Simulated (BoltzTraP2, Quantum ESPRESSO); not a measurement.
# Band extrema and thermoelectric coefficients of MgS, part 6 of 6

Aim: where do the bands of MgS have their extrema, how heavy are electrons and holes, and what Seebeck coefficient follows?

Quantum ESPRESSO 7.5; DFT PBEsol, scalar-relativistic, plane waves, GBRV ultrasoft pseudopotentials.

So far. Step 7 (Effective masses): The refined gap is 3.329 eV, within a few meV of the value on the ground-state mesh. The valence top is threefold here, which spin–orbit coupling would split. Step 8 (Transport from the interpolated bands): The thermal density-of-states mass of electrons, 0.26 mₑ, agrees with 0.25 mₑ from the curvature and the valley count.

### Step 9. The same bands in BoltzTraP2

BoltzTraP2 reads the same dense bands, as an independent check.

This step: DFT PBEsol, scalar-relativistic, plane waves, GBRV ultrasoft pseudopotentials; rigid bands, constant relaxation time (BoltzTraP2 26.3.1).

On the command line:

```bash
btp2 -vv -n 4 interpolate -m 10 -e -0.13 -E 0.13 x.save
btp2 -vv -n 4 integrate interpolation.bt2 300:801:250
```

Numbers of over 12 decimals in the logs are rounded to 6 here.

Output:

```text
[... loader messages cut ...]
INFO    │ successfully loaded a Quantum ESPRESSO calculation
INFO    │ Fermi energy: 0.110402
INFO    │ Number of independent second-order linear response tensors: 1
INFO    │ Nvalence (before BANDANA) = 16
INFO    │ BANDANA output
INFO    │ 5 -0.00727674 0.110402 True
INFO    │ 6 0.034974 0.110402 True
INFO    │ 7 0.060221 0.110402 True
INFO    │ 8 0.232726 0.342418 True
INFO    │ Nvalence (after BANDANA chops off low and high lying bands) = 6.0
INFO    │ there are 256 irreducible k points in the input
INFO    │ 2560 irreducible k points have been requested
INFO    │ 48 unique rotations
INFO    │ 122880 total k points in the sphere
INFO    │ 2934 irreducible k points have been generated
INFO    │ the interpolation took 1 s
INFO    │ about to save the results to <dir>
INFO    │ saving the results took 0.134 s
INFO    │ successfully loaded a BT2 calculation
INFO    │ Fermi energy: 0.110402
INFO    │ sucessfully loaded interpolation.bt2
INFO    │ rebuilding the bands took 0.9 s
INFO    │ computing the DOS took 0.563 s
INFO    │ smoothing the DOS took 0.000656 s
INFO    │ Temperatures: [300. 550. 800.]
INFO    │ Fermi level from DFT: 0.110402
INFO    │ Refined Fermi level: 0.171536
INFO    │ Intrinsic chemical potential for each T: [0.1715356 0.1715356 0.1715356]
INFO    │ Chemical potentials: [0.01627499 0.01674979 0.01722459 0.0176994  0.0181742  0.018649
INFO    │  ...
INFO    │ computing the FD moments took 0.163 s
INFO    │ trace output file: interpolation.trace
INFO    │ conductivity/seebeck output file: interpolation.condtens
INFO    │ Hall coefficient output file: interpolation.halltens
INFO    │ JSON output file: interpolation.btj
```

It took 6 s on 4 threads of Arm Neoverse V2, shared host; peak memory 0.64 GiB; 7.2 s of CPU time.

Resolved: 1.6 or more steps of the interpolation mesh to the thermal or Fermi wavevector, and some 400 points in the thermal shell; interpolated between the rows of .condtens and .halltens to the stated doping; x, y and z agree. Transport, by row:

| T (K) | doping (cm^-3, + holes) | mu - E_VBM (eV) | S x (uV/K) | sigma/tau x (1/(Ω m s)) | kappa_e/tau x (W/(m K s)) | R_H xyz, B along z (cm³/C) | resolved by the mesh |
| --- | --- | --- | --- | --- | --- | --- | --- |
| 300 | -1.00e21 | 3.967 | -30.6 | 6.39e19 | 4.69e14 | -0.0063 | yes |
| 300 | -3.00e20 | 3.772 | -50.8 | 2.29e19 | 1.75e14 | -0.0213 | yes |
| 300 | -1.00e20 | 3.61 | -36.8 | 9.42e18 | 6.78e13 | -0.0612 | yes |
| 300 | -3.00e19 | 3.457 | -76.1 | 3.04e18 | 2.02e13 | -0.211 | no |
| 300 | -1.00e19 | 3.382 | -137.2 | 1.06e18 | 6.32e12 | -0.627 | no |
| 300 | -1.00e18 | 3.299 | -315.4 | 1.10e17 | 6.04e11 | -6.15 | no |
| 300 | 1.00e18 | 0.1531 | 714 | 1.93e16 | 9.98e10 | 5.17 | yes |
| 300 | 1.00e19 | 0.0934 | 515.9 | 1.92e17 | 1.01e12 | 0.517 | yes |
| 300 | 3.00e19 | 0.0645 | 421.5 | 5.77e17 | 3.03e12 | 0.172 | yes |
| 300 | 1.00e20 | 0.0315 | 319 | 1.92e18 | 1.02e13 | 0.0513 | yes |
| 300 | 3.00e20 | -0.002 | 228.1 | 5.70e18 | 3.14e13 | 0.0168 | yes |
| 300 | 1.00e21 | -0.0508 | 137.7 | 1.85e19 | 1.11e14 | 0.0049 | yes |
| 550 | -1.00e21 | 3.961 | -53 | 6.38e19 | 8.26e14 | -0.00628 | yes |
| 550 | -3.00e20 | 3.756 | -80 | 2.28e19 | 3.28e14 | -0.0212 | yes |
| 550 | -1.00e20 | 3.594 | -82.1 | 9.08e18 | 1.32e14 | -0.0624 | yes |
| 550 | -3.00e19 | 3.443 | -131.5 | 2.96e18 | 3.65e13 | -0.211 | yes |
| 550 | -1.00e19 | 3.355 | -206.4 | 1.02e18 | 1.14e13 | -0.631 | yes |
| 550 | -1.00e18 | 3.228 | -395.2 | 1.04e17 | 1.10e12 | -6.28 | yes |
| 550 | 1.00e18 | 0.3221 | 790.2 | 1.84e16 | 1.81e11 | 4.86 | yes |
| 550 | 1.00e19 | 0.2128 | 592 | 1.84e17 | 1.82e12 | 0.486 | yes |
| 550 | 3.00e19 | 0.1604 | 497.5 | 5.52e17 | 5.48e12 | 0.162 | yes |
| 550 | 1.00e20 | 0.1019 | 394.4 | 1.84e18 | 1.83e13 | 0.0485 | yes |
| 550 | 3.00e20 | 0.046 | 301.6 | 5.49e18 | 5.56e13 | 0.016 | yes |
| 550 | 1.00e21 | -0.0247 | 204.2 | 1.80e19 | 1.91e14 | 0.00472 | yes |
| 800 | -1.00e21 | 3.951 | -74.5 | 6.31e19 | 1.16e15 | -0.00629 | yes |
| 800 | -3.00e20 | 3.733 | -109.7 | 2.24e19 | 4.70e14 | -0.0213 | yes |
| 800 | -1.00e20 | 3.567 | -128.8 | 8.69e18 | 1.93e14 | -0.0634 | yes |
| 800 | -3.00e19 | 3.415 | -185.5 | 2.85e18 | 5.65e13 | -0.211 | yes |
| 800 | -1.00e19 | 3.312 | -264.4 | 9.78e17 | 1.81e13 | -0.634 | yes |
| 800 | -1.00e18 | 3.14 | -455.5 | 9.93e16 | 1.77e12 | -6.33 | yes |
| 800 | 1.00e18 | 0.5066 | 838.9 | 1.78e16 | 2.50e11 | 4.64 | yes |
| 800 | 1.00e19 | 0.3477 | 640.7 | 1.78e17 | 2.53e12 | 0.464 | yes |
| 800 | 3.00e19 | 0.2716 | 546.2 | 5.34e17 | 7.59e12 | 0.155 | yes |
| 800 | 1.00e20 | 0.1875 | 442.8 | 1.78e18 | 2.53e13 | 0.0463 | yes |
| 800 | 3.00e20 | 0.1085 | 349.3 | 5.32e18 | 7.63e13 | 0.0154 | yes |
| 800 | 1.00e21 | 0.0143 | 249.4 | 1.76e19 | 2.57e14 | 0.00454 | yes |

Where its mesh resolves the carriers it lies within 4 µV/K of the own sums, in the mean over directions.

### Step 10. Outcome

```json
{"gap": "3.329 eV, direct", "valence-band maximum": "Γ", "conduction-band minimum": "Γ", "electron masses (mₑ)": "0.25, 0.25, 0.25", "hole masses along [100], from the top branch down (mₑ)": "1.45, 1.45, 0.314", "hole masses along [111], from the top branch down (mₑ)": "3.8, 3.8, 0.248", "Seebeck coefficient at 300 K, n-type 1e19 cm⁻³ (x, y, z)": "-138, -138, -138 µV/K", "Seebeck coefficient at 300 K, p-type 1e19 cm⁻³ (x, y, z)": "515, 515, 515 µV/K"}
```

MgS has a direct gap of 3.33 eV at this level, from Γ to Γ, with conductivity masses of 0.25 mₑ (from the curvature) for electrons and 1.4 mₑ (thermal average) for holes. The conduction valley is nearly isotropic. The valence top is 3-fold degenerate, so holes have several branches whose masses depend on direction. At 1e20 cm⁻³ and 300 K the power factor over τ is larger for holes, by a factor of 14; equal relaxation times are assumed, which favours heavy bands. BoltzTraP2 and the finer own interpolation differ by 1 µV/K in the median over 9 shared points, 3 at most. Between 1e17 and 1e18 cm⁻³ the Seebeck coefficient of holes falls by 198 µV/K, the (k/e) ln 10 = 198 µV/K a decade of a non-degenerate gas. Semilocal functionals usually give gaps that are too small, and light masses that are too light along with them. Without spin–orbit coupling the valence top is threefold; the coupling would split off one band and change the heavy-hole masses.

[Launcher and loader lines and one remark on files are left out of these logs.]

[Logs are printed without paths, hosts, clocks, repeated set-up lines and the standing remarks that a program may print on its own settings, such as how far it seeks lower states.]

[Hosts, paths, dates, database ids (printed as entryN), source tags and the programs' standing remarks are cut or masked in the printed files.]
